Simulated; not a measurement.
# How little is enough? Convergence of the optics of MgS (Niningerite)

Aim: the cheapest settings that give the static response of MgS (Niningerite) within 1 % of the best run.

Calculated with an electronic-structure code; DFT, PBE, plane-wave PAW, default files, scalar-relativistic, independent-particle optical response without local fields.

### Step 1. Set-up

Symmetry: Fm-3m, No. 225, cubic system. The conventional cell has a = 5.203 Å, b = 5.203 Å, c = 5.203 Å, α = 90.00°, β = 90.00°, γ = 90.00°. Nearest to S lie 6 Mg at 2.60 Å. Nearest to Mg lie 6 S at 2.60 Å. Farther neighbours and most contacts between anions are not listed.

### Step 2. Ground state and bands

The self-consistent density comes first; it also tells whether there is a gap, which decides the occupations and the need for a Drude term.

Input file input.yaml:

```yaml
crystal:
  lattice:
    - [0.0, 2.60165, 2.60165]
    - [2.60165, 0.0, 2.60165]
    - [2.60165, 2.60165, 0.0]
  atoms:
    - { symbol: S, position: [0.5, 0.5, 0.5] }
    - { symbol: Mg, position: [0.0, 0.0, 0.0] }
kpoints:
  mp_grid: { grid: [7, 7, 7] }
  band_path:
    path:
      - [[0.0, 0.0, 0.0], [0.5, 0.0, 0.5], [0.5, 0.25, 0.75], [0.375, 0.375, 0.75], [0.0, 0.0, 0.0], [0.5, 0.5, 0.5], [0.625, 0.25, 0.625], [0.5, 0.25, 0.75], [0.5, 0.5, 0.5], [0.375, 0.375, 0.75]]
      - [[0.625, 0.25, 0.625], [0.5, 0.0, 0.5]]
    npoints: 5
scf:
  occupations: { method: fermi_dirac, width: 0.05 }
  n_extra_bands: 6
hamiltonian:
  xc: pbe
  pseudopotentials: { kind: paw }
output:
  forces: true
  stress: true
  populations: true
  write_bands: true
```

Command:

```bash
$ dft run input.yaml --threads 4 --pin off --max-ram 8192MiB --backend cpu --events-out ev --progress --plain --runs-dir out
```

The program printed:

```text
[...]
Crystal: 2 atoms, lattice volume = 35.219 Å³
Basis set: ecut = 420 eV, 701 PW (Γ), exchange–correlation on 50×50×50 points (8 copies of the dense FFT grid, shifted against one another)
Bands: 14, of which v1, the nominal top of the filled ones, is band 8 counted from 1 (7 counted from 0)
[...]
Space group: Fm-3m (ITA 225), of the structure as read, at distance tolerance 3.3e-5 Å
k-points: 20 of 343
[...]
preconditioner: auto → none  [insulator: Δε(μ)=2.995 eV  Ē_g=13.441 eV  σ=0.050 eV  W_gap=1.00  n_scr=8 (ndim 8)  ℏωp=17.7 eV  f_vac=0.000  D(μ)=0.00/eV (n_scr^D=0)  ε∞_Penn≈2.7]
[...]
SCF 1 converged in 6 iterations: F = -2828.746271 eV  dr2 = 7.96e-10
[...]
SCF converged after 6 iterations
Free energy (F): -2828.746271 eV
[...]
Fermi energy:    7.885290 eV
[...]
```

It took 1.1 s on 4 threads of Arm Neoverse V1, shared host; peak memory 0.27 GiB.

There is a gap, 2.79 eV on the path, so no carriers' term is needed. The cell is left with a pressure of 1.2 GPa, as it stands unrelaxed at this level.

### Step 3. Spectrum

With the density converged, the vertical transitions are summed over the zone.

input.yaml, the sections that differ from step 2:

```yaml
kpoints:
  mp_grid: { grid: [7, 7, 7] }
scf:
  occupations: { method: fixed }
output:
  optics:
    e_range: [0, 15]
    de: 0.05
    sigma: 0.15
    nscf_kmesh: { grid: [12, 12, 12] }
    bands: { spectra_wanted_up_to: 15 }
# crystal, hamiltonian: as in step 2
```

The program printed:

```text
[...]
Crystal: 2 atoms, lattice volume = 35.219 Å³
Basis set: ecut = 420 eV, 701 PW (Γ)
Bands: 12, of which v1, the nominal top of the filled ones, is band 8 counted from 1 (7 counted from 0)
[...]
k-points: 20 of 343
[...]
SCF 1 converged in 8 iterations: F = -2828.746307 eV  dr2 = 3.57e-12
[...]
SCF converged after 8 iterations
Free energy (F): -2828.746307 eV
[...]
Fermi energy:    6.389570 eV
[...]
(head of the table of spectra)
# eps_inf(xx yy zz) = 5.898898 5.898898 5.898898
# eps_inf_bands = all
# eps_inf_summed_bands(xx yy zz) = 5.870604 5.870604 5.870604
# eps_inf_completed(xx yy zz) = 5.898898 5.898898 5.898898
# k_sum = mesh_cells
# eps2_relative_error = 0.0006
# eps_inf_relative_error = 0.0038
# f_sum_n_eff(xx yy zz) = 7.905848 7.905848 7.905848 of n_electrons = 16.000000
# f_sum_n_eff_momentum_only(xx yy zz) = 9.100047 9.100047 9.100047
# n_bands = 22
# n_bands_set_by = photon_energy
# valid_up_to_ev = 22.704603
# evaluated_top_ev = 102.250000
# all_electron_strengths = true
# band_completion = completed
# lanczos_steps = 6
# wanted_up_to_ev = 15.000000
# change_inside_cells = 0.0001 (estimated)
```

It took 4.2 s on 4 threads; peak memory 0.58 GiB.

Table of Im ε, any direction by photon energy; read off at these points:

```
photon energy (eV)  Im ε, any direction
              3.00                    0
              3.50              0.00320
              4.00                0.514
              4.50                 1.51
              5.00                 4.85
              5.50                 12.7
              6.00                 18.0
              6.10                 19.1
              6.50                 11.5
              7.00                 7.84
              7.50                 10.8
              7.60                 10.9
              8.00                 9.37
              8.50                 6.85
              9.00                 4.17
              9.50                 3.45
             10.00                 2.86
             10.50                 2.49
             11.00                 1.89
             11.50                 1.55
             12.00                 1.13
             12.50                0.956
             13.00                0.736
             13.50                0.581
             14.00                0.443
             14.50                0.406
             15.00                0.362
```

### Step 4. K-mesh of the sum at mesh points

A plain sum over mesh points converges slowly, because sharp features of the joint density of states are sampled at few places.

Edit input.yaml of step 3 so:

```diff
@@ -20,3 +20,4 @@
     sigma: 0.15
-    nscf_kmesh: { grid: [12, 12, 12] }
+    nscf_kmesh: { grid: [5, 5, 5] }
+    kdotp_interpolation: "off"
     bands: { spectra_wanted_up_to: 15 }
```

The other runs of the series differ from it in this setting alone.

```csv
k-mesh of the sum at mesh points,"electronic dielectric constant ε∞, mean over x, y and z (by symmetry where fewer were run)",against the last (%),curve against the last (%),time,memory (GiB)
5×5×5,6.372,+8.02,65.0,1.3 s,0.27
6×6×6,6.099,+3.39,50.2,1.4 s,0.27
8×8×8,5.934,+0.59,26.9,1.6 s,0.28
11×11×11,5.902,+0.04,13.2,2.3 s,0.31
14×14×14,5.899,+0.00,11.4,3.3 s,0.34
20×20×20,5.899,+0.00,0.0,6.6 s,0.47
```

The curve's departure is the area between Im ε of a run and of the last, over the area under the last, as far as both reach. Times are for 4 threads of Arm Neoverse V1, shared host.

The Im ε has structure finer than the step of the table below, so its rows give means over 0.5 eV, whole bins alone (the curve runs from 0 to 15 eV). Peaks (eV: height): 5×5×5 5.15: 35.2, 6.00: 42.6, 6.60: 9.91, 7.55: 12.1, 8.85: 13.4; 11×11×11 6.10: 18.5, 7.60: 11.2; 20×20×20 6.10: 20.5, 7.55: 10.9.

The runs together. The Im ε by photon energy; means over each step:

```
photon energy (eV)  5×5×5  11×11×11  20×20×20
               3.0      0         0         0
               3.5   1.20     0.113    0.0288
               4.0  0.792     0.373     0.483
               4.5   1.84      1.76      1.62
               5.0   18.0      5.69      5.43
               5.5   4.31      12.3      12.7
               6.0   26.1      16.5      17.2
               6.5   7.04      12.0      11.6
               7.0   4.64      9.05      8.23
               7.5   7.87      10.2      10.2
               8.0   6.52      8.41      9.54
               8.5   5.53      7.54      6.77
               9.0   8.02      4.50      4.40
               9.5   4.82      3.21      3.43
              10.0   5.99      2.77      2.94
              10.5   1.72      2.72      2.34
              11.0  0.855      1.65      2.03
              11.5   1.71      1.80      1.43
              12.0  0.731      1.03      1.21
              12.5  0.238     0.956     0.917
              13.0  0.627     0.720     0.767
              13.5  0.899     0.633     0.556
              14.0  0.466     0.454     0.473
              14.5  0.636     0.338     0.390
```

From 8×8×8 on, the result stays within 1 % of the last run, at 25 % of its time. The curve still moves by 11 % between the last two runs.

### Step 5. K-mesh with k·p interpolation

Interpolation inside the mesh's cells should converge on much coarser meshes.

Edit input.yaml of step 4 so:

```diff
@@ -20,4 +20,3 @@
     sigma: 0.15
-    nscf_kmesh: { grid: [5, 5, 5] }
-    kdotp_interpolation: "off"
+    nscf_kmesh: { grid: [4, 4, 4] }
     bands: { spectra_wanted_up_to: 15 }
```

The other runs of the series differ from it in this setting alone.

| k-mesh with k·p interpolation | electronic dielectric constant ε∞, mean over x, y and z (by symmetry where fewer were run) | against the last (%) | main peak (eV) | curve against the last (%) | time | memory (GiB) |
| --- | --- | --- | --- | --- | --- | --- |
| 4×4×4 | 5.897 | -0.03 | 6.10 | 0.3 | 1.4 s | 0.45 |
| 6×6×6 | 5.898 | -0.01 | 6.10 | 0.1 | 2 s | 0.47 |
| 8×8×8 | 5.899 | -0.01 | 6.10 | 0.0 | 2.8 s | 0.51 |
| 12×12×12 | 5.899 | -0.00 | 6.10 | 0.0 | 4.2 s | 0.58 |
| 16×16×16 | 5.899 | +0.00 | 6.10 | 0.0 | 6.5 s | 0.69 |

Times are for 4 threads of Arm Neoverse V1, shared host.

The runs together. Im ε against photon energy; read off at these points:

```csv
photon energy (eV),4×4×4,8×8×8 = 16×16×16
3.00,0,0
3.50,0.00351,0.00309
4.00,0.505,0.514
4.50,1.52,1.51
5.00,4.86,4.84
5.50,12.7,12.7
6.00,18.0,18.0
6.10,19.1,19.1
6.50,11.4,11.5
7.00,7.89,7.84
7.50,10.8,10.8
8.00,9.36,9.37
8.50,6.82,6.85
9.00,4.17,4.17
9.50,3.44,3.45
10.00,2.86,2.86
10.50,2.49,2.49
11.00,1.91,1.89
11.50,1.56,1.55
12.00,1.13,1.13
12.50,0.949,0.956
13.00,0.741,0.736
13.50,0.586,0.581
14.00,0.440,0.443
14.50,0.406,0.406
15.00,0.363,0.362
```

Even the cheapest run, 4×4×4, lies within 1 % of the last. The whole curve is within 5 % from 4×4×4 on.

### Step 6. Number of bands

Each empty band adds transitions at higher energy and a little to the static response.

Edit input.yaml of step 5 so:

```diff
@@ -20,3 +20,3 @@
     sigma: 0.15
-    nscf_kmesh: { grid: [4, 4, 4] }
-    bands: { spectra_wanted_up_to: 15 }
+    nscf_kmesh: { grid: [12, 12, 12] }
+    bands: { spectra_wanted_up_to: 6 }
```

The other runs of the series differ from it in this setting alone.

```
number of bands  ε∞ from the summed bands alone  against the last (%)  main peak (eV)   time  memory (GiB)
       14 bands                            5.82                 -1.17            6.10  3.4 s          0.51
       18 bands                            5.86                 -0.50            6.10  3.7 s          0.56
       22 bands                           5.871                 -0.31            6.10  4.2 s          0.58
       31 bands                           5.879                 -0.16            6.10  4.9 s          0.61
       52 bands                           5.889                 +0.00            6.10   10 s          0.71
```

Times are for 4 threads of Arm Neoverse V1, shared host.

The runs together. Table of Im ε, 14 bands = 22 bands = 52 bands by photon energy; read off at these points:

photon energy (eV), Im ε, 14 bands = 22 bands = 52 bands and a bar:
```
     3.40        0.0 
     3.60        0.0 
     3.80        0.3 
     4.00        0.5 #
     4.20        0.7 #
     4.40        1.0 ##
     4.60        2.1 ###
     4.80        3.3 #####
     5.00        4.9 ########
     5.20        8.6 ##############
     5.40       12.0 ###################
     5.60       13.3 #####################
     5.80       14.7 #######################
     6.00       18.0 ############################
     6.10       19.1 ##############################
     6.20       17.8 ############################
     6.40       13.0 ####################
     6.60       10.3 ################
     6.80        8.2 #############
     7.00        7.8 ############
     7.20        8.7 ##############
     7.40       10.0 ################
     7.60       10.9 #################
     7.80       10.2 ################
     8.00        9.4 ###############
     8.20        8.9 ##############
     8.40        7.8 ############
```

From 18 bands on, the result stays within 1 % of the last run, at 36 % of its time. With the program's estimate for the higher bands added, the runs give 5.899 to 5.902, so the estimate removes most of this error.

### Step 7. Basis size

The basis has to describe filled and empty states alike.

Edit input.yaml of step 6 so:

```diff
@@ -15,2 +15,4 @@
   pseudopotentials: { kind: paw }
+basis:
+  ecutwfc: 230.0
 output:
@@ -21,2 +23,2 @@
     nscf_kmesh: { grid: [12, 12, 12] }
-    bands: { spectra_wanted_up_to: 6 }
+    bands: { spectra_wanted_up_to: 15 }
```

The other runs of the series differ from it in this setting alone.

```csv
basis size,"electronic dielectric constant ε∞, mean over x, y and z (by symmetry where fewer were run)",against the last (%),main peak (eV),curve against the last (%),time,memory (GiB)
230 eV,5.861,-0.65,6.14,3.2,2.9 s,0.56
290 eV,5.889,-0.18,6.11,0.8,3.4 s,0.57
360 eV,5.898,-0.02,6.10,0.1,3.6 s,0.57
420 eV,5.899,-0.01,6.10,0.0,4.2 s,0.58
520 eV,5.899,-0.00,6.10,0.0,4.9 s,0.6
670 eV,5.899,+0.00,6.10,0.0,6.4 s,0.62
```

Times are for 4 threads of Arm Neoverse V1, shared host.

Even the cheapest run, 230 eV, lies within 1 % of the last. The whole curve is within 5 % from 230 eV on.

### Step 8. K-mesh of the static perturbation run

This series holds local fields and the functional's kernel, unlike the sums above. Perturbation theory needs no empty bands, but the field response converges with the mesh more slowly than the energy.

input.yaml, the sections that differ from step 7:

```yaml
kpoints:
  mp_grid: { grid: [4, 4, 4] }
dielectric:
  field_mesh: kpoints
# crystal, scf, hamiltonian: as in step 7
# basis: removed
# output: removed
```

The other runs of the series differ from it in this setting alone.

| k-mesh of the static perturbation run | electronic dielectric constant ε∞, mean over x, y and z (by symmetry where fewer were run) | against the last (%) | time | memory (GiB) |
| --- | --- | --- | --- | --- |
| 4×4×4 | 5.042 | -6.78 | 0.84 s | 0.29 |
| 5×5×5 | 5.233 | -3.25 | 1 s | 0.3 |
| 7×7×7 | 5.373 | -0.66 | 1.6 s | 0.32 |
| 10×10×10 | 5.409 | +0.00 | 3.5 s | 0.38 |

Times are for 4 threads of Arm Neoverse V1, shared host.

From 7×7×7 on, the result stays within 1 % of the last run, at 45 % of its time.

### Step 9. What came out

* k-mesh of the sum at mesh points: 8×8×8 (5.934, 1.6 s)
* k-mesh with k·p interpolation: 4×4×4 (5.897, 1.4 s)
* number of bands: 18 bands (5.860, 3.7 s)
* basis size: 230 eV (5.861, 2.9 s)
* k-mesh of the static perturbation run: 7×7×7 (5.373, 1.6 s)

Settings that hold the static response within 1 %: k-mesh of the sum at mesh points: 8×8×8; k-mesh of the static perturbation run: 7×7×7; number of bands (summed bands alone): 18 bands; basis size: 230 eV; k-mesh with k·p interpolation: 4×4×4. The static response is most sensitive to the k-mesh of the sum at mesh points, where the cheapest run is off by 8.0 %. For the whole curve within 5 %: k-mesh with k·p interpolation: 4×4×4; basis size: 230 eV. Converging each setting alone doesn't prove that they hold together. Convergence concerns the numerics only. In the base spectrum excitons and phonon-assisted transitions are missing, and so are local fields; PBE gaps are as a rule too small, which pulls the onset down and ε∞ up. In the base run ε includes the program's bounded estimate of what the bands above those summed add.

[Logs are printed without paths, hosts, clocks, repeated set-up lines and the standing remarks that a program may print on its own settings, such as how far it seeks lower states.]

[Hosts, paths, dates, database ids (printed as entryN), source tags and the programs' standing remarks are cut or masked in the printed files.]
